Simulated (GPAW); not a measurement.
**Cost against accuracy in the optics of AgBr**

How far do the settings move the optical read-outs of AgBr? The cell comes from an older database entry, whose edges can differ from later determinations, mostly by under a per cent.

Calculated with GPAW 26.7.0; DFT, PBE, plane-wave PAW (GPAW data sets), scalar-relativistic, RPA, optical limit.

The database entry behind the starting cell differs from later determinations by our own check (about 0.6 % short of the room-temperature cell), so it need not match the best structure at ambient conditions.

## Step 1: Starting point

The structure is cubic, space group Fm-3m (No. 225). Conventional cell: a = 5.740 Å, b = 5.740 Å, c = 5.740 Å, α = 90.00°, β = 90.00°, γ = 90.00°. Nearest to Ag lie 6 Br at 2.87 Å. Br has 6 Ag at 2.87 Å nearest. Farther neighbours and most contacts between anions are not listed.

## Step 2: Ground state

First the ground state: is it a metal or has it a gap?

This step: DFT, PBE, plane-wave PAW (GPAW data sets), scalar-relativistic, ground state (GPAW 26.7.0).

The input, gs.py:

```python
from ase import Atoms
from ase.dft.bandgap import bandgap
from gpaw import GPAW, PW, FermiDirac

atoms = Atoms(['Ag', 'Br'],
              cell=[[0.00000000, 2.87015000, 2.87015000],
                    [2.87015000, 0.00000000, 2.87015000],
                    [2.87015000, 2.87015000, 0.00000000]],
              scaled_positions=[[0.00000000, 0.00000000, 0.00000000],
                                [0.50000000, 0.50000000, 0.50000000]],
              pbc=[True, True, True])
atoms.calc = GPAW(mode=PW(450), xc='PBE', kpts={'size': (7, 7, 7), 'gamma': True},
                  occupations=FermiDirac(0.05), maxiter=150, txt='gs.txt')
print('energy (eV)', atoms.get_potential_energy())
print('Fermi level (eV)', atoms.calc.get_fermi_level())
print('valence electrons', atoms.calc.get_number_of_electrons())
print('gap (eV)', bandgap(atoms.calc, output=None)[0])
print('direct gap (eV)', bandgap(atoms.calc, direct=True, output=None)[0])
atoms.calc.write('gs.gpw')
```

Launch:

```console
$ OMP_NUM_THREADS=1 python gs.py
```

Numbers of over 12 decimals in the logs are rounded to 6 here.

Output:

```text
__  _  _
 | _ |_)|_||  |
 |__||  | ||/\| - 26.7.0

Versions:
  Python: 3.12.14
  ASE:    3.29.0
  Numpy:  2.5.5
  Scipy:  1.18.1
  Libxc:  7.0.0

Input parameters:
  mode=PW(ecut=450.000000),
  kpts=MonkhorstPack(size=(7, 7, 7), gamma=True),
  maxiter=150,
  occupations=Occupations(name='fermi-dirac', width=0.05, fixmagmom=False),
  xc=XC(name='PBE')

Diagonalizing LCAO Hamiltonian
Converting LCAO to pw mode

[...]
|         14 |        14.096 |     0.000 |
|         15 |        14.096 |     0.000 |

Gap: 0.729 eV
Transition (v -> c):
  (s=0, k=19, n=11, [0.43, 0.43, 0.43]) -> (s=0, k=0, n=12, [0.00, 0.00, 0.00])
Direct/indirect transitions are different
Direct gap: 2.615 eV
Transition at: (s=0, k=0, n=11, [0.00, 0.00, 0.00])

--- standard output ---
energy (eV) -5.071635
Fermi level (eV) 4.553115
valence electrons 24.0
gap (eV) 0.728798
direct gap (eV) 2.614624
[key lines of the parts left out:]
Converged in 8 steps
Free energy:      -5.071645
dipole moment: (-17.528927, -17.528927, -17.528927)  # |e|*Ang
```

Wall time 6.6 s (1 thread of Arm Neoverse V1, shared host); peak memory 0.13 GiB.

This step gave:

- energy: -5.072 eV
- Fermi energy: 4.553 eV
- gap on the k-mesh: 0.7288 eV
- direct gap on the mesh: 2.615 eV
- electrons: 24

There is a gap, 0.73 eV on this mesh (points off the mesh can give less), so no carriers' term is needed.

## Step 3: Bands for the response

The response needs many more empty bands than the density does.

This step: DFT, PBE, plane-wave PAW (GPAW data sets), scalar-relativistic, bands at fixed density (GPAW 26.7.0).

The input, nscf.py:

```python
from ase.dft.bandgap import bandgap
from gpaw import GPAW, FermiDirac

calc = GPAW('gs.gpw').fixed_density(kpts={'size': (10, 10, 10), 'gamma': True}, nbands=43, convergence={'bands': 37},
                                    occupations=FermiDirac(0.001), txt='nscf.txt')
print('gap (eV)', bandgap(calc, output=None)[0])
print('direct gap (eV)', bandgap(calc, direct=True, output=None)[0])
print('top band over the Fermi level (eV)', min(calc.get_eigenvalues(kpt=k)[36] for k in range(len(calc.get_ibz_k_points()))) - calc.get_fermi_level())
calc.write('full.gpw', mode='all')
```

Launch:

```console
$ OMP_NUM_THREADS=1 python nscf.py
```

Output:

```text
Diagonalizing LCAO Hamiltonian
Converting LCAO to pw mode
convergence criteria:
- Maximum integral of absolute [eigenst]ate change: 4e-08 eV^2 / valence electron
maximum number of iterations: 150

SCF iterations
|iter     |      energy | eigst |  dens |
|iter:   1||             | +3.35 |       |
|iter:   2||             | +1.88 |       |
|iter:   3||             | +0.84 |       |
[...]
|iter:  12||             | -6.40 |       |
|iter:  13||             | -6.93 |       |
|iter:  14||             | -7.48c|       |
SCF steps: 14
  __  _  _
 | _ |_)|_||  |
 |__||  | ||/\| - 26.7.0

Versions:
  Python: 3.12.14
  ASE:    3.29.0
  Numpy:  2.5.5
  Scipy:  1.18.1
  Libxc:  7.0.0

Input parameters:
  mode=PW(ecut=450.000000),
  convergence={'bands': 37},
  gpts=array([20, 20, 20]),
  kpts=MonkhorstPack(size=(10, 10, 10), gamma=True),
  maxiter=150,
  nbands=43,
  occupations=Occupations(name='fermi-dirac', width=0.001, fixmagmom=False),
  parallel={},
  xc=XC(name='PBE')

--- standard output ---
gap (eV) 0.654655
direct gap (eV) 2.614624
top band over the Fermi level (eV) 31.970427
```

The job ended after 43 s (1 thread; peak memory 0.18 GiB).

This step gave:

- gap on the k-mesh: 0.6547 eV

## Step 4: Dielectric function, RPA

Transitions between filled and empty bands, summed over the zone, give the optical response, so mesh, band count and broadening shape it.

The induced potential is part of this response.

This step: DFT, PBE, plane-wave PAW (GPAW data sets), scalar-relativistic, RPA, optical limit (GPAW 26.7.0).

The input, df.py:

```python
from gpaw.response.df import DielectricFunction

df = DielectricFunction('full.gpw', frequencies={'type': 'nonlinear', 'domega0': 0.03, 'omega2': 8},
                        ecut=50,
                        eta=0.2,
                        nbands=37,
                        txt='df.txt')
for direction in ['x']:
    df.get_dielectric_function(xc='RPA', direction=direction, filename=f'df_{direction}.csv')
```

Launch:

```console
$ OMP_NUM_THREADS=1 python df.py
```

Output:

```text
Using integrator: PointIntegrator
NonLinearFrequencyDescriptor(from 0.000 to 92.916 eV, 534 points)
Nonperiodic BCs:  [False False False]
Using integrator: PointIntegrator
NonLinearFrequencyDescriptor(from 0.000 to 92.916 eV, 534 points)
Nonperiodic BCs:  [False False False]

Calculating chi0 body with:
    Ground state adapter containing:
    Number of spins: 1
    Number of kpoints: 1000
    Number of irreducible kpoints: 47
    Number of completely occupied states: 12
    Number of partially occupied states: 12

    Linear response parametrization:
    q_c: [0.0, 0.0, 0.0]
[...]
Calculating chi0 optical extensions with:
    Ground state adapter containing:
    Number of spins: 1
    Number of kpoints: 1000
    Number of irreducible kpoints: 47
    Number of completely occupied states: 12
    Number of partially occupied states: 12

    Linear response parametrization:
    Number of frequency points: 534
    Planewave cutoff: 50.0
    Number of bands: 37
    Number of planewaves: 27
    Broadening (eta): 0.2
Integrating chi0 head and wings.

Symmetries of q_c:
    Direct symmetries (Uq -> q): 48
    Indirect symmetries (TUq -> q): 0
In total 48 allowed symmetries.

47 groups of equivalent kpoints. 95.3% reduction.

Integral kind: spectral function wings
```

The job ended after 7.6 s (1 thread; peak memory 0.24 GiB).

This step gave:

* electronic dielectric constant ε∞, mean over x, y and z (by symmetry where fewer were run): 5.762
* main peak of Im epsilon, first axis: 4.408 eV

Values under the direct gap are tails of Lorentzian lines. The Im ε, E ∥ x by photon energy; read off at these points:

| photon energy (eV) | Im ε, E ∥ x |
| --- | --- |
| 0.0 | 0 |
| 1.0 | 0.0889 |
| 2.0 | 0.306 |
| 3.0 | 2.34 |
| 4.0 | 7.40 |
| 4.4 | 9.68 |
| 5.0 | 6.78 |
| 6.0 | 3.95 |
| 7.0 | 3.07 |
| 7.8 | 3.94 |
| 8.0 | 3.78 |
| 9.0 | 2.80 |
| 10.0 | 2.75 |
| 11.0 | 2.20 |
| 12.0 | 1.93 |
| 13.0 | 1.31 |
| 14.0 | 0.911 |
| 15.0 | 0.859 |
| 16.0 | 0.798 |
| 17.0 | 0.638 |
| 18.0 | 0.710 |
| 19.0 | 0.673 |
| 20.0 | 0.785 |
| 21.0 | 0.689 |
| 22.0 | 0.523 |
| 23.0 | 0.420 |
| 24.0 | 0.434 |
| 25.0 | 0.456 |
| 26.0 | 0.370 |
| 27.0 | 0.400 |
| 28.0 | 0.423 |
| 29.0 | 0.407 |

The Im ε, E ∥ x has its highest peak at 4.42 eV. 

## Step 5: Local-field cutoff, 20 eV

The size of the dielectric matrix is changed.

Edit df.py of step 4 so:

```diff
@@ -3,3 +3,3 @@
 df = DielectricFunction('full.gpw', frequencies={'type': 'nonlinear', 'domega0': 0.03, 'omega2': 8},
-                        ecut=50,
+                        ecut=20,
                         eta=0.2,
```

Launch:

```console
$ OMP_NUM_THREADS=1 python df.py
```

Output:

```text
Using integrator: PointIntegrator
NonLinearFrequencyDescriptor(from 0.000 to 92.916 eV, 534 points)
Nonperiodic BCs:  [False False False]
Using integrator: PointIntegrator
NonLinearFrequencyDescriptor(from 0.000 to 92.916 eV, 534 points)
Nonperiodic BCs:  [False False False]

Calculating chi0 body with:
    Ground state adapter containing:
    Number of spins: 1
    Number of kpoints: 1000
    Number of irreducible kpoints: 47
    Number of completely occupied states: 12
    Number of partially occupied states: 12

    Linear response parametrization:
    q_c: [0.0, 0.0, 0.0]
[...]
Calculating chi0 optical extensions with:
    Ground state adapter containing:
    Number of spins: 1
    Number of kpoints: 1000
    Number of irreducible kpoints: 47
    Number of completely occupied states: 12
    Number of partially occupied states: 12

    Linear response parametrization:
    Number of frequency points: 534
    Planewave cutoff: 20.0
    Number of bands: 37
    Number of planewaves: 15
    Broadening (eta): 0.2
Integrating chi0 head and wings.

Symmetries of q_c:
    Direct symmetries (Uq -> q): 48
    Indirect symmetries (TUq -> q): 0
In total 48 allowed symmetries.

47 groups of equivalent kpoints. 95.3% reduction.

Integral kind: spectral function wings
```

Wall time 7.7 s (1 thread); peak memory 0.22 GiB.

This step gave:

```
main peak of Im epsilon, first axis : 4.407 eV
```

The local-field cutoff is low, so local fields may not be converged.

The runs together. Im ε against photon energy; read off at these points:

| photon energy (eV) | base run | local-field cutoff, 20 eV |
| --- | --- | --- |
| 0.0 | 0 | 0 |
| 1.0 | 0.0889 | 0.0888 |
| 2.0 | 0.306 | 0.306 |
| 3.0 | 2.34 | 2.35 |
| 4.0 | 7.40 | 7.35 |
| 4.4 | 9.68 | 9.60 |
| 5.0 | 6.78 | 6.73 |
| 6.0 | 3.95 | 3.95 |
| 7.0 | 3.07 | 3.09 |
| 7.8 | 3.94 | 3.96 |
| 8.0 | 3.78 | 3.81 |
| 9.0 | 2.80 | 2.81 |
| 10.0 | 2.75 | 2.75 |
| 11.0 | 2.20 | 2.20 |
| 12.0 | 1.93 | 1.93 |
| 13.0 | 1.31 | 1.32 |
| 14.0 | 0.911 | 0.922 |
| 15.0 | 0.859 | 0.873 |
| 16.0 | 0.798 | 0.809 |
| 17.0 | 0.638 | 0.647 |
| 18.0 | 0.710 | 0.727 |
| 19.0 | 0.673 | 0.686 |
| 20.0 | 0.785 | 0.805 |
| 21.0 | 0.689 | 0.711 |
| 22.0 | 0.523 | 0.546 |
| 23.0 | 0.420 | 0.446 |
| 24.0 | 0.434 | 0.459 |
| 25.0 | 0.456 | 0.479 |
| 26.0 | 0.370 | 0.393 |
| 27.0 | 0.400 | 0.430 |
| 28.0 | 0.423 | 0.436 |
| 29.0 | 0.407 | 0.421 |

ε∞ stays at 5.76 and the main peak stays at 4.41 eV, at about the same cost with the bands' step included (this step alone took 7.7 s, against 7.6 s).

## Step 6: Bootstrap kernel with scissors of 2 eV

A long-range kernel whose strength is iterated with ε.

This step: DFT, PBE, plane-wave PAW (GPAW data sets), scalar-relativistic, linear-response TDDFT with the bootstrap kernel, optical limit (GPAW 26.7.0).

The input, df.py:

```python
from gpaw.response.df import DielectricFunction

df = DielectricFunction('full.gpw', frequencies={'type': 'nonlinear', 'domega0': 0.03, 'omega2': 8},
                        ecut=50,
                        eta=0.2,
                        nbands=37,
                        eshift=2,
                        txt='df.txt')
for direction in ['x']:
    df.get_dielectric_function(xc='Bootstrap', direction=direction, filename=f'df_{direction}.csv')
```

Launch:

```console
$ OMP_NUM_THREADS=1 python df.py
```

Output:

```text
Using integrator: PointIntegrator
NonLinearFrequencyDescriptor(from 0.000 to 92.916 eV, 534 points)
Nonperiodic BCs:  [False False False]
Using integrator: PointIntegrator
NonLinearFrequencyDescriptor(from 0.000 to 92.916 eV, 534 points)
Nonperiodic BCs:  [False False False]

Calculating chi0 body with:
    Ground state adapter containing:
    Number of spins: 1
    Number of kpoints: 1000
    Number of irreducible kpoints: 47
    Number of completely occupied states: 12
    Number of partially occupied states: 12

    Linear response parametrization:
    q_c: [0.0, 0.0, 0.0]
[...]
Calculating chi0 optical extensions with:
    Ground state adapter containing:
    Number of spins: 1
    Number of kpoints: 1000
    Number of irreducible kpoints: 47
    Number of completely occupied states: 12
    Number of partially occupied states: 12

    Linear response parametrization:
    Number of frequency points: 534
    Planewave cutoff: 50.0
    Number of bands: 37
    Number of planewaves: 27
    Broadening (eta): 0.2
Integrating chi0 head and wings.

Symmetries of q_c:
    Direct symmetries (Uq -> q): 48
    Indirect symmetries (TUq -> q): 0
In total 48 allowed symmetries.

47 groups of equivalent kpoints. 95.3% reduction.

Integral kind: spectral function wings
```

The job ended after 7.6 s (1 thread; peak memory 0.24 GiB).

This step gave:

* electronic dielectric constant ε∞, mean over x, y and z (by symmetry where fewer were run): 5.290
* main peak of Im epsilon, first axis: 5.963 eV

The runs together. Im ε against photon energy; read off at these points:

| photon energy (eV) | base run | bootstrap kernel with scissors of 2 eV |
| --- | --- | --- |
| 0.0 | 0 | 0 |
| 1.0 | 0.0889 | 0.0393 |
| 2.0 | 0.306 | 0.0944 |
| 3.0 | 2.34 | 0.205 |
| 4.0 | 7.40 | 0.609 |
| 4.4 | 9.68 | 1.41 |
| 5.0 | 6.78 | 5.11 |
| 6.0 | 3.95 | 13.2 |
| 7.0 | 3.07 | 5.54 |
| 7.8 | 3.94 | 3.99 |
| 8.0 | 3.78 | 3.77 |
| 9.0 | 2.80 | 3.12 |
| 10.0 | 2.75 | 3.51 |
| 11.0 | 2.20 | 2.58 |
| 12.0 | 1.93 | 2.52 |
| 13.0 | 1.31 | 1.98 |
| 14.0 | 0.911 | 1.73 |
| 15.0 | 0.859 | 1.15 |
| 16.0 | 0.798 | 0.825 |
| 17.0 | 0.638 | 0.804 |
| 18.0 | 0.710 | 0.748 |
| 19.0 | 0.673 | 0.608 |
| 20.0 | 0.785 | 0.684 |
| 21.0 | 0.689 | 0.661 |
| 22.0 | 0.523 | 0.764 |
| 23.0 | 0.420 | 0.658 |
| 24.0 | 0.434 | 0.499 |
| 25.0 | 0.456 | 0.411 |
| 26.0 | 0.370 | 0.430 |
| 27.0 | 0.400 | 0.447 |
| 28.0 | 0.423 | 0.365 |
| 29.0 | 0.407 | 0.399 |

ε∞ goes from 5.76 to 5.29 and the main peak goes from 4.41 to 5.96 eV, at about the same cost with the bands' step included (this step alone took 7.6 s, against 7.6 s). Kernel and scissors change together here, so their effects are mixed.

## Step 7: ALDA kernel

The adiabatic LDA kernel adds short-range exchange and correlation to the response; in crystals it binds no excitons.

This step: DFT, PBE, plane-wave PAW (GPAW data sets), scalar-relativistic, linear-response TDDFT with the ALDA kernel, optical limit (GPAW 26.7.0).

The input, df.py:

```python
from gpaw.response.df import DielectricFunction

df = DielectricFunction('full.gpw', frequencies={'type': 'nonlinear', 'domega0': 0.03, 'omega2': 8},
                        ecut=50,
                        eta=0.2,
                        nbands=37,
                        txt='df.txt')
for direction in ['x']:
    df.get_dielectric_function(xc='ALDA', direction=direction, filename=f'df_{direction}.csv')
```

Launch:

```console
$ OMP_NUM_THREADS=1 python df.py
```

Output:

```text
Using integrator: PointIntegrator
NonLinearFrequencyDescriptor(from 0.000 to 92.916 eV, 534 points)
Nonperiodic BCs:  [False False False]
Using integrator: PointIntegrator
NonLinearFrequencyDescriptor(from 0.000 to 92.916 eV, 534 points)
Nonperiodic BCs:  [False False False]

Calculating chi0 body with:
    Ground state adapter containing:
    Number of spins: 1
    Number of kpoints: 1000
    Number of irreducible kpoints: 47
    Number of completely occupied states: 12
    Number of partially occupied states: 12

    Linear response parametrization:
    q_c: [0.0, 0.0, 0.0]
[...]
Calculating chi0 optical extensions with:
    Ground state adapter containing:
    Number of spins: 1
    Number of kpoints: 1000
    Number of irreducible kpoints: 47
    Number of completely occupied states: 12
    Number of partially occupied states: 12

    Linear response parametrization:
    Number of frequency points: 534
    Planewave cutoff: 50.0
    Number of bands: 37
    Number of planewaves: 27
    Broadening (eta): 0.2
Integrating chi0 head and wings.

Symmetries of q_c:
    Direct symmetries (Uq -> q): 48
    Indirect symmetries (TUq -> q): 0
In total 48 allowed symmetries.

47 groups of equivalent kpoints. 95.3% reduction.

Integral kind: spectral function wings
```

Wall time 11 s (1 thread); peak memory 0.51 GiB.

This step gave:

```
electronic dielectric constant ε∞, mean over x, y and z (by symmetry where fewer were run) : 5.868
main peak of Im epsilon, first axis                                                        : 4.406 eV
```

The runs together. Im ε against photon energy; read off at these points:

| photon energy (eV) | base run | ALDA kernel |
| --- | --- | --- |
| 0.0 | 0 | 0 |
| 1.0 | 0.0889 | 0.0904 |
| 2.0 | 0.306 | 0.312 |
| 3.0 | 2.34 | 2.39 |
| 4.0 | 7.40 | 7.49 |
| 4.4 | 9.68 | 9.77 |
| 5.0 | 6.78 | 6.82 |
| 6.0 | 3.95 | 4.02 |
| 7.0 | 3.07 | 3.17 |
| 7.8 | 3.94 | 4.08 |
| 8.0 | 3.78 | 3.93 |
| 9.0 | 2.80 | 3.03 |
| 10.0 | 2.75 | 3.06 |
| 11.0 | 2.20 | 2.33 |
| 12.0 | 1.93 | 1.98 |
| 13.0 | 1.31 | 1.29 |
| 14.0 | 0.911 | 0.921 |
| 15.0 | 0.859 | 0.891 |
| 16.0 | 0.798 | 0.820 |
| 17.0 | 0.638 | 0.672 |
| 18.0 | 0.710 | 0.759 |
| 19.0 | 0.673 | 0.754 |
| 20.0 | 0.785 | 0.796 |
| 21.0 | 0.689 | 0.661 |
| 22.0 | 0.523 | 0.523 |
| 23.0 | 0.420 | 0.439 |
| 24.0 | 0.434 | 0.450 |
| 25.0 | 0.456 | 0.463 |
| 26.0 | 0.370 | 0.377 |
| 27.0 | 0.400 | 0.413 |
| 28.0 | 0.423 | 0.380 |
| 29.0 | 0.407 | 0.377 |

ε∞ goes from 5.76 to 5.87 and the main peak stays at 4.41 eV, at about the same cost with the bands' step included (this step alone took 11 s, against 7.6 s).

## Step 8: Fewer bands

Transitions reach only as high as the empty bands summed, and the bands left out also lower the static response.

This step: DFT, PBE, plane-wave PAW (GPAW data sets), scalar-relativistic, RPA, optical limit (GPAW 26.7.0).

The input, df.py:

```python
from gpaw.response.df import DielectricFunction

df = DielectricFunction('full.gpw', frequencies={'type': 'nonlinear', 'domega0': 0.03, 'omega2': 8},
                        ecut=50,
                        eta=0.2,
                        nbands=20,
                        txt='df.txt')
for direction in ['x']:
    df.get_dielectric_function(xc='RPA', direction=direction, filename=f'df_{direction}.csv')
```

Launch:

```console
$ OMP_NUM_THREADS=1 python df.py
```

Output:

```text
Using integrator: PointIntegrator
NonLinearFrequencyDescriptor(from 0.000 to 70.925 eV, 507 points)
Nonperiodic BCs:  [False False False]
Using integrator: PointIntegrator
NonLinearFrequencyDescriptor(from 0.000 to 70.925 eV, 507 points)
Nonperiodic BCs:  [False False False]

Calculating chi0 body with:
    Ground state adapter containing:
    Number of spins: 1
    Number of kpoints: 1000
    Number of irreducible kpoints: 47
    Number of completely occupied states: 12
    Number of partially occupied states: 12

    Linear response parametrization:
    q_c: [0.0, 0.0, 0.0]
[...]
Calculating chi0 optical extensions with:
    Ground state adapter containing:
    Number of spins: 1
    Number of kpoints: 1000
    Number of irreducible kpoints: 47
    Number of completely occupied states: 12
    Number of partially occupied states: 12

    Linear response parametrization:
    Number of frequency points: 507
    Planewave cutoff: 50.0
    Number of bands: 20
    Number of planewaves: 27
    Broadening (eta): 0.2
Integrating chi0 head and wings.

Symmetries of q_c:
    Direct symmetries (Uq -> q): 48
    Indirect symmetries (TUq -> q): 0
In total 48 allowed symmetries.

47 groups of equivalent kpoints. 95.3% reduction.

Integral kind: spectral function wings
```

Wall time 5 s (1 thread); peak memory 0.23 GiB.

This step gave:

```
electronic dielectric constant ε∞, mean over x, y and z (by symmetry where fewer were run) : 5.638
main peak of Im epsilon, first axis                                                        : 4.408 eV
```

The runs together. Im ε against photon energy; read off at these points:

| photon energy (eV) | base run | fewer bands |
| --- | --- | --- |
| 0.0 | 0 | 0 |
| 1.0 | 0.0889 | 0.0880 |
| 2.0 | 0.306 | 0.303 |
| 3.0 | 2.34 | 2.33 |
| 4.0 | 7.40 | 7.32 |
| 4.4 | 9.68 | 9.54 |
| 5.0 | 6.78 | 6.70 |
| 6.0 | 3.95 | 3.89 |
| 7.0 | 3.07 | 3.01 |
| 7.8 | 3.94 | 3.88 |
| 8.0 | 3.78 | 3.73 |
| 9.0 | 2.80 | 2.81 |
| 10.0 | 2.75 | 2.80 |
| 11.0 | 2.20 | 2.25 |
| 12.0 | 1.93 | - |
| 13.0 | 1.31 | - |
| 14.0 | 0.911 | - |
| 15.0 | 0.859 | - |
| 16.0 | 0.798 | - |
| 17.0 | 0.638 | - |
| 18.0 | 0.710 | - |
| 19.0 | 0.673 | - |
| 20.0 | 0.785 | - |
| 21.0 | 0.689 | - |
| 22.0 | 0.523 | - |
| 23.0 | 0.420 | - |
| 24.0 | 0.434 | - |
| 25.0 | 0.456 | - |
| 26.0 | 0.370 | - |
| 27.0 | 0.400 | - |
| 28.0 | 0.423 | - |
| 29.0 | 0.407 | - |

ε∞ goes from 5.76 to 5.64 and the main peak stays at 4.41 eV, at about the same cost with the bands' step included (this step alone took 5 s, against 7.6 s).

[end of part 1 of 2]

[Machine, clock and banner lines and Python warnings are left out of the logs.]

[Logs are printed without paths, hosts, clocks, repeated set-up lines and the standing remarks that a program may print on its own settings, such as how far it seeks lower states.]

[Hosts, paths, dates, database ids (printed as entryN), source tags and the programs' standing remarks are cut or masked in the printed files.]
